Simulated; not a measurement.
**Be (P6_3/mmc) as a conductor: channels at the Fermi level**

Is Be (P6_3/mmc) a good ballistic conductor?

Program: an electronic-structure code. Level of theory: plane-wave DFT, PBE, PAW files; ballistic transport by layer matching (Landauer), zero bias. Results are calculated unless marked as measured.

This is a report of a sequence of runs, with most program output left out.

**1. The starting structure**

It takes space group P6_3/mmc (No. 194, hexagonal). Conventional cell: a = 2.287 Å, b = 2.287 Å, c = 3.583 Å, α = 90.00°, β = 90.00°, γ = 120.00°. Be has 12 Be at 2.23 to 2.29 Å nearest.

**2. Ground state**

A single point of the primitive cell comes first: the pressure and the density of states show where the cell and the Fermi level stand, and the states by energy give velocity sums over the whole Fermi surface.

input.yaml

```yaml
crystal:
  lattice:
    - [2.2866, 0.0, 0.0]
    - [-1.1433, 1.9802536883, 0.0]
    - [0.0, 0.0, 3.5833]
  atoms:
    - { symbol: Be, position: [0.3333333333, 0.6666666667, 0.25] }
    - { symbol: Be, position: [0.6666666667, 0.3333333333, 0.75] }
hamiltonian:
  xc: pbe
scf:
  occupations: { method: fermi_dirac, width: 0.05 }
kpoints:
  mp_grid: { grid: [20, 20, 11] }
output:
  states_by_energy: { minimum_broadening: 0.025 }
  dos: { projected: false, e_range: [-8, 6], de: 0.05 }
  forces: true
  stress: true
```

On the command line:

```bash
dft run input.yaml --threads 4 --pin off --max-ram 15360MiB --backend cpu --events-out ev --progress --plain --runs-dir out
```

Wall time 8.8 s (4 threads of AMD EPYC 9R45, shared host); peak memory 0.65 GiB.

This step gave:

```
free energy             : -185.5246 eV
energy at zero smearing : -185.5241 eV
Fermi energy            : 7.810 eV
pressure                : -2.938 GPa
```

Cut short of the highest computed levels, where the bands run out. The density of states by energy, zero at the Fermi level; read off at these points:

```csv
energy (eV),density of states (states/eV a cell)
-8.00,0.307
-7.50,0.333
-7.00,0.357
-6.50,0.383
-6.00,0.412
-5.50,0.445
-5.00,0.512
-4.50,0.557
-4.00,0.523
-3.50,0.489
-3.00,0.537
-2.80,0.705
-2.50,0.554
-2.00,0.457
-1.50,0.433
-1.00,0.273
-0.50,0.168
-0.30,0.272
0.00,0.126
0.50,0.0960
1.00,0.153
1.50,0.509
1.85,1.12
2.00,1.00
2.50,0.611
3.00,0.515
3.50,0.488
4.00,0.490
4.50,0.480
5.00,0.450
5.50,0.396
6.00,0.744
```

The pressure of -2.9 GPa shows that this functional would shrink the cell, by an amount that the stiffness sets; the lattice is kept as given.

**3. Current along the normal of (001)**

The cell is set up so that its first two vectors span the (001) plane. A perfect crystal passes every channel, so the count of right-moving states at the Fermi level is the result. The mesh across the current, 42×42, is finer than the density's, because channels open and close sharply across the zone. Energies from -0.27 to 0.27 eV in steps of 0.036 eV cover the slope of the Fermi function at 300 K, so the program can form a conductance.

input.yaml, the sections that differ from step 2:

```yaml
crystal:
  lattice:
    - [2.2866, 0.0, 0.0]
    - [-1.1433, 1.9802536883, 0.0]
    - [0.0, 0.0, 3.5833]
  atoms:
    - { symbol: Be, position: [0.6666666667, 0.3333333333, 0.25] }
    - { symbol: Be, position: [0.3333333333, 0.6666666667, 0.75] }
output:
  transmission:
    leads: [[0, 0]]
    kmesh: [42, 42]
    e_range: [-0.27, 0.27]
    de: 0.036
# hamiltonian, scf, kpoints: as in step 2
```

It took 3.3 s on 4 threads; peak memory 0.36 GiB.

This step gave:

- free energy: -185.5247 eV
- energy at zero smearing: -185.5242 eV
- cell area: 4.528 Å²
- ballistic conductance of the lead: 3.26e14 S/m²
- estimated errors of the lead's conductance: 0, 12.9, 0.6 % (band edges, k-mesh, distance from neutral)
- lead conductance per cell: 0.1905 G₀

Per spin. Open channels, zone mean, lead against energy, zero at the Fermi level:

```csv
energy (eV),"open channels, zone mean, lead"
-0.270,0.246
-0.234,0.236
-0.198,0.229
-0.162,0.212
-0.126,0.212
-0.090,0.198
-0.054,0.185
-0.018,0.185
0.018,0.198
0.054,0.198
0.090,0.202
0.126,0.185
0.162,0.161
0.198,0.154
0.234,0.158
0.270,0.137
```

Open channels over k1 and k2. At -0.0180 eV from the Fermi level (the log's summary may quote the solved energy on the other side of it).

Values, 12 rows by 16 columns, each cell a mean:
```
0.00 0.00 0.00 0.84 1.00 0.81 0.29 0.00 0.00 0.00 0.00 0.05 0.60 0.00 0.00 0.00
0.00 0.03 0.49 0.38 0.14 0.14 0.27 0.29 0.29 0.04 0.00 0.00 0.04 0.59 0.03 0.00
0.78 0.96 0.16 0.00 0.00 0.00 0.00 0.00 0.00 0.38 0.73 0.71 0.69 0.29 0.18 0.56
0.67 0.90 0.00 0.00 0.00 0.00 0.00 0.00 0.00 0.00 0.05 0.63 0.95 0.00 0.00 0.05
0.07 0.63 0.12 0.00 0.00 0.00 0.00 0.00 0.00 0.00 0.00 0.00 0.48 0.33 0.00 0.00
0.00 0.04 0.34 0.00 0.00 0.00 0.00 0.00 0.00 0.00 0.00 0.00 0.01 0.35 0.03 0.00
0.00 0.00 0.19 0.24 0.00 0.00 0.00 0.00 0.00 0.00 0.00 0.00 0.00 0.08 0.35 0.00
0.00 0.00 0.00 0.76 0.22 0.00 0.00 0.00 0.00 0.00 0.00 0.00 0.00 0.00 0.56 0.42
0.47 0.02 0.00 0.57 0.99 0.44 0.01 0.00 0.00 0.00 0.00 0.00 0.00 0.00 0.52 1.00
0.43 0.20 0.49 0.49 0.43 0.51 0.54 0.29 0.00 0.00 0.00 0.00 0.00 0.08 0.73 0.61
0.00 0.00 0.10 0.29 0.00 0.00 0.00 0.00 0.29 0.41 0.43 0.43 0.55 0.54 0.03 0.00
0.00 0.00 0.00 0.54 0.49 0.00 0.00 0.00 0.00 0.01 0.35 0.86 0.97 0.14 0.00 0.00
```
Columns: k1 (b1) from -0.5 to 0.476; rows upwards: k2 (b2) from -0.5 to 0.476.

K parallel (0, 0); listed up to 1.5 Å⁻¹. Im kz of the slowest decaying states against energy, zero at the Fermi level:

```csv
energy (eV),Im kz of the slowest decaying states (Å⁻¹)
-0.270,0.213
-0.234,0.211
-0.198,0.209
-0.162,0.207
-0.126,0.205
-0.090,0.203
-0.054,0.200
-0.018,0.198
0.018,0.196
0.054,0.193
0.090,0.191
0.126,0.188
0.162,0.186
0.198,0.183
0.234,0.180
0.270,0.177
```

The program's largest error estimate for it is 13 %, from the k-mesh.

By hand: G/A = G0 N/A = 7.748×10⁻⁵ S × 0.1905 / 4.528×10⁻²⁰ m² = 0.326×10¹⁵ S/m², with N the thermal mean of the channels per spin.

**4. Current along the normal of (100)**

The cell is set up so that its first two vectors span the (100) plane. A perfect crystal passes every channel, so the count of right-moving states at the Fermi level is the result.

System of this step: Be. Symmetry: P6_3/mmc, No. 194, hexagonal system. The conventional cell has a = 2.287 Å, b = 2.287 Å, c = 3.583 Å, α = 90.00°, β = 90.00°, γ = 120.00°. Nearest to Be lie 12 Be at 2.23 to 2.29 Å. built on the (1 0 0) plane.

input.yaml

```yaml
crystal:
  lattice:
    - [2.2866, 0.0, 0.0]
    - [0.0, 3.5833, 0.0]
    - [0.0, 0.0, 3.9605073766]
  atoms:
    - { symbol: Be, position: [0.5, 0.75, 0.1666666667] }
    - { symbol: Be, position: [0.0, 0.25, 0.3333333333] }
    - { symbol: Be, position: [0.0, 0.75, 0.6666666667] }
    - { symbol: Be, position: [0.5, 0.25, 0.8333333333] }
hamiltonian:
  xc: pbe
scf:
  occupations: { method: fermi_dirac, width: 0.05 }
kpoints:
  mp_grid: { grid: [17, 11, 10] }
output:
  transmission:
    leads: [[0, 0]]
    kmesh: [36, 24]
    e_range: [-0.27, 0.27]
    de: 0.036
```

Wall time 19 s (4 threads); peak memory 0.42 GiB.

This step gave:

* free energy: -371.0467 eV
* energy at zero smearing: -371.0456 eV
* Fermi energy: 7.911 eV
* cell area: 8.194 Å²
* ballistic conductance of the lead: 3.96e14 S/m²
* estimated errors of the lead's conductance: 0, 12.8, 0.3 % (band edges, k-mesh, distance from neutral)
* lead conductance per cell: 0.4188 G₀

Per spin. Open channels, zone mean, lead against energy, zero at the Fermi level:

```csv
energy (eV),"open channels, zone mean, lead"
-0.270,0.479
-0.234,0.465
-0.198,0.456
-0.162,0.463
-0.126,0.447
-0.090,0.421
-0.054,0.421
-0.018,0.417
0.018,0.421
0.054,0.417
0.090,0.407
0.126,0.426
0.162,0.426
0.198,0.426
0.234,0.433
0.270,0.426
```

Open channels over k1 and k2. At -0.0180 eV from the Fermi level (the log's summary may quote the solved energy on the other side of it).

Ten even steps from '_' (0.00) to '@' (3.00):
```
____________--______________________________________________--__________
__________------__________________________________________------________
__________------__________________________________________------________
________--------__________________________________________--------______
________--------__________________________________________--------______
________--------__________________________________________--------______
________--------__________________________________________--------______
________--------__________________________________________--------______
______----------__________________________________________----------____
****------------******______________________________******------------**
********--------************__________________************--------******
********@@@@@@@@******************************************@@@@@@@@******
********--------************__________________************--------******
****------------******______________________________******------------**
______----------__________________________________________----------____
________--------__________________________________________--------______
________--------__________________________________________--------______
________--------__________________________________________--------______
________--------__________________________________________--------______
________--------__________________________________________--------______
__________------__________________________________________------________
__________------__________________________________________------________
____________--______________________________________________--__________
________________________________________________________________________
```
Columns: k1 (b1) from -0.5 to 0.472; rows upwards: k2 (b2) from -0.5 to 0.458.

K parallel (0, 0); listed up to 1.5 Å⁻¹. Table of Im kz of the slowest decaying states by energy, zero at the Fermi level:

```csv
energy (eV),decay 1 (Å⁻¹),decay 2 (Å⁻¹)
-0.270,1.29,-
-0.234,1.28,-
-0.198,1.27,-
-0.162,1.24,1.30
-0.126,1.18,1.34
-0.090,1.14,1.37
-0.054,1.11,1.39
-0.018,1.09,1.40
0.018,1.06,1.41
0.054,1.04,1.42
0.090,1.01,1.43
0.126,0.991,1.44
0.162,0.968,1.45
0.198,0.946,1.46
0.234,0.925,1.46
0.270,0.903,1.47
```

The ballistic conductance of the lead is 4.0e14 S/m², 22 % over the 3.3e14 S/m² of the last finished run, no more than the error estimates, leads' steps apart, of 13 and 13 % together.

**5. Current along the normal of (110)**

The cell is set up so that its first two vectors span the (110) plane. A perfect crystal passes every channel, so the count of right-moving states at the Fermi level is the result.

System of this step: Be. The structure is hexagonal, space group P6_3/mmc (No. 194). The conventional cell has a = 2.287 Å, b = 2.287 Å, c = 3.583 Å, α = 90.00°, β = 90.00°, γ = 120.00°. Be has 12 Be at 2.23 to 2.29 Å nearest. built on the (1 1 0) plane.

input.yaml

```yaml
crystal:
  lattice:
    - [3.5833, 0.0, 0.0]
    - [0.0, 3.9605073766, 0.0]
    - [0.0, 0.0, 4.5732]
  atoms:
    - { symbol: Be, position: [0.25, 0.3333333333, 0.0] }
    - { symbol: Be, position: [0.75, 0.6666666667, 0.0] }
    - { symbol: Be, position: [0.75, 0.1666666667, 0.25] }
    - { symbol: Be, position: [0.25, 0.8333333333, 0.25] }
    - { symbol: Be, position: [0.25, 0.3333333333, 0.5] }
    - { symbol: Be, position: [0.75, 0.6666666667, 0.5] }
    - { symbol: Be, position: [0.75, 0.1666666667, 0.75] }
    - { symbol: Be, position: [0.25, 0.8333333333, 0.75] }
hamiltonian:
  xc: pbe
scf:
  occupations: { method: fermi_dirac, width: 0.05 }
kpoints:
  mp_grid: { grid: [11, 10, 9] }
output:
  transmission:
    leads: [[0, 0]]
    kmesh: [24, 22]
    e_range: [-0.27, 0.27]
    de: 0.036
```

Elapsed: 48 s, on 4 threads; peak memory 0.54 GiB.

This step gave:

| Property | Result |
| --- | --- |
| free energy | -742.0903 eV |
| energy at zero smearing | -742.0869 eV |
| Fermi energy | 7.979 eV |
| cell area | 14.19 Å² |
| ballistic conductance of the lead | 4.27e14 S/m² |
| estimated errors of the lead's conductance | 0, 12.3, 1.9 % (band edges, k-mesh, distance from neutral) |
| lead conductance per cell | 0.7829 G₀ |

Per spin. Table of open channels, zone mean, lead by energy, zero at the Fermi level:

```csv
energy (eV),"open channels, zone mean, lead"
-0.270,0.848
-0.234,0.852
-0.198,0.837
-0.162,0.818
-0.126,0.780
-0.090,0.765
-0.054,0.75
-0.018,0.780
0.018,0.811
0.054,0.795
0.090,0.780
0.126,0.780
0.162,0.780
0.198,0.765
0.234,0.758
0.270,0.754
```

Open channels over k1 and k2. At -0.0180 eV from the Fermi level (the log's summary may quote the solved energy on the other side of it).

Ten even steps from '0' (0.00) to '9' (4.00):
```
000000000000900000000000
000000000005950000000000
000000000005950000000000
000000000055955000000000
000000000055955000000000
000000000055955000000000
000000000055955000000000
000000000059995000000000
000055555559995555555000
005555555599999555555550
055555555599999555555555
005555555599999555555550
000055555559995555555000
000000000059995000000000
000000000055955000000000
000000000055955000000000
000000000055955000000000
000000000055955000000000
000000000005950000000000
000000000005950000000000
000000000000900000000000
000000000000900000000000
```
Columns: k1 (b1) from -0.5 to 0.458; rows upwards: k2 (b2) from -0.5 to 0.455.

K parallel (0, 0); listed up to 1.5 Å⁻¹. The Im kz of the slowest decaying states by energy, zero at the Fermi level:

```csv
energy (eV),decay 1 (Å⁻¹),decay 2 (Å⁻¹),decay 3 (Å⁻¹)
-0.270,1.01,1.02,1.37
-0.234,1.00,1.01,1.37
-0.198,0.988,1.01,1.37
-0.162,0.976,1.00,1.36
-0.126,0.964,0.996,1.36
-0.090,0.952,0.991,1.36
-0.054,0.939,0.986,1.35
-0.018,0.926,0.981,1.35
0.018,0.912,0.976,1.35
0.054,0.899,0.971,1.34
0.090,0.885,0.966,1.34
0.126,0.870,0.961,1.34
0.162,0.855,0.956,1.33
0.198,0.840,0.951,1.33
0.234,0.825,0.946,1.32
0.270,0.808,0.940,1.32
```

The ballistic conductance of the lead is 4.3e14 S/m², 7.9 % over the 4.0e14 S/m² of the last finished run, within the error estimates, leads' steps apart, of 13 and 12 %.

**6. Current along the normal of (101)**

The cell is set up so that its first two vectors span the (101) plane. A perfect crystal passes every channel, so the count of right-moving states at the Fermi level is the result.

System of this step: Be. It takes space group P6_3/mmc (No. 194, hexagonal). The conventional cell has a = 2.287 Å, b = 2.287 Å, c = 3.583 Å, α = 90.00°, β = 90.00°, γ = 120.00°. Nearest to Be lie 12 Be at 2.23 to 2.29 Å. built on the (1 0 1) plane.

input.yaml

```yaml
crystal:
  lattice:
    - [4.2507150516, 0.0, 0.0]
    - [0.6150188258, 2.2023377134, 0.0]
    - [-1.8450564775, 0.5152454419, 3.4663968915]
  atoms:
    - { symbol: Be, position: [0.75, 0.125, 0.2083333333] }
    - { symbol: Be, position: [0.25, 0.375, 0.2916666667] }
    - { symbol: Be, position: [0.75, 0.625, 0.7083333333] }
    - { symbol: Be, position: [0.25, 0.875, 0.7916666667] }
hamiltonian:
  xc: pbe
scf:
  occupations: { method: fermi_dirac, width: 0.05 }
kpoints:
  mp_grid: { grid: [18, 18, 11] }
output:
  transmission:
    leads: [[0, 0]]
    kmesh: [38, 38]
    e_range: [-0.27, 0.27]
    de: 0.036
```

The job ended after 39 s (4 threads; peak memory 0.59 GiB).

This step gave:

```yaml
free_energy: -371.0473 eV
energy_at_zero_smearing: -371.0461 eV
fermi_energy: 7.952 eV
cell_area: 9.362 Å²
ballistic_conductance_of_the_lead: 3.89e14 S/m²
estimated_errors_of_the_lead_s_conductance: 0, 6.2, 5.7 % (band edges, k-mesh, distance from neutral)
lead_conductance_per_cell: 0.4699 G₀
```

Per spin. The open channels, zone mean, lead by energy, zero at the Fermi level:

```csv
energy (eV),"open channels, zone mean, lead"
-0.270,0.537
-0.234,0.521
-0.198,0.535
-0.162,0.526
-0.126,0.532
-0.090,0.514
-0.054,0.5
-0.018,0.478
0.018,0.463
0.054,0.454
0.090,0.446
0.126,0.449
0.162,0.440
0.198,0.431
0.234,0.420
0.270,0.431
```

Open channels over k1 and k2. At -0.0180 eV from the Fermi level (the log's summary may quote the solved energy on the other side of it).

Ten even steps from '0' (0.00) to '9' (1.93), each cell a mean:
```
000055555530000000055555530000
111355555521111100343335511111
555555555555555575510015665555
555555555555777555510355559765
886565578887533320000003334888
554455555541000000000000000555
430015555300000000000000000555
000002541000000000000000000553
000002500000000000000000002410
000002200000000000000000004000
000012000000000000000000021000
000030000000000000000000120000
000320000000000000000001410000
014400000000000000000004510000
355400000000000000000145530002
555400000000000000003555552135
666511100000000111256665557556
778975543100334568977776555567
555577542102567565555555555555
333323541114423333334555555433
000002555554000000002555554000
000035555554000000035555554000
```
Columns: k1 (b1) from -0.5 to 0.474; rows upwards: k2 (b2) from -0.5 to 0.474.

K parallel (0, 0); listed up to 1.5 Å⁻¹. The Im kz of the slowest decaying states by energy, zero at the Fermi level:

```csv
energy (eV),decay 1 (Å⁻¹),decay 2 (Å⁻¹),decay 3 (Å⁻¹)
-0.270,0.210,0.379,0.421
-0.234,0.208,0.376,0.416
-0.198,0.207,0.373,0.411
-0.162,0.205,0.370,0.405
-0.126,0.204,0.367,0.4
-0.090,0.202,0.364,0.395
-0.054,0.201,0.361,0.389
-0.018,0.199,0.357,0.383
0.018,0.197,0.354,0.377
0.054,0.196,0.350,0.371
0.090,0.194,0.347,0.365
0.126,0.192,0.343,0.359
0.162,0.190,0.339,0.352
0.198,0.188,0.335,0.346
0.234,0.186,0.331,0.339
0.270,0.184,0.327,0.332
```

The ballistic conductance of the lead is 3.9e14 S/m², 9.0 % under the 4.3e14 S/m² of the last finished run, within the error estimates, leads' steps apart, of 12 and 6.2 %.

[end of part 1 of 2]

[Logs are printed without paths, hosts, clocks, repeated set-up lines and the standing remarks that a program may print on its own settings, such as how far it seeks lower states.]

[Hosts, paths, dates, database ids (printed as entryN), source tags and the programs' standing remarks are cut or masked in the printed files.]
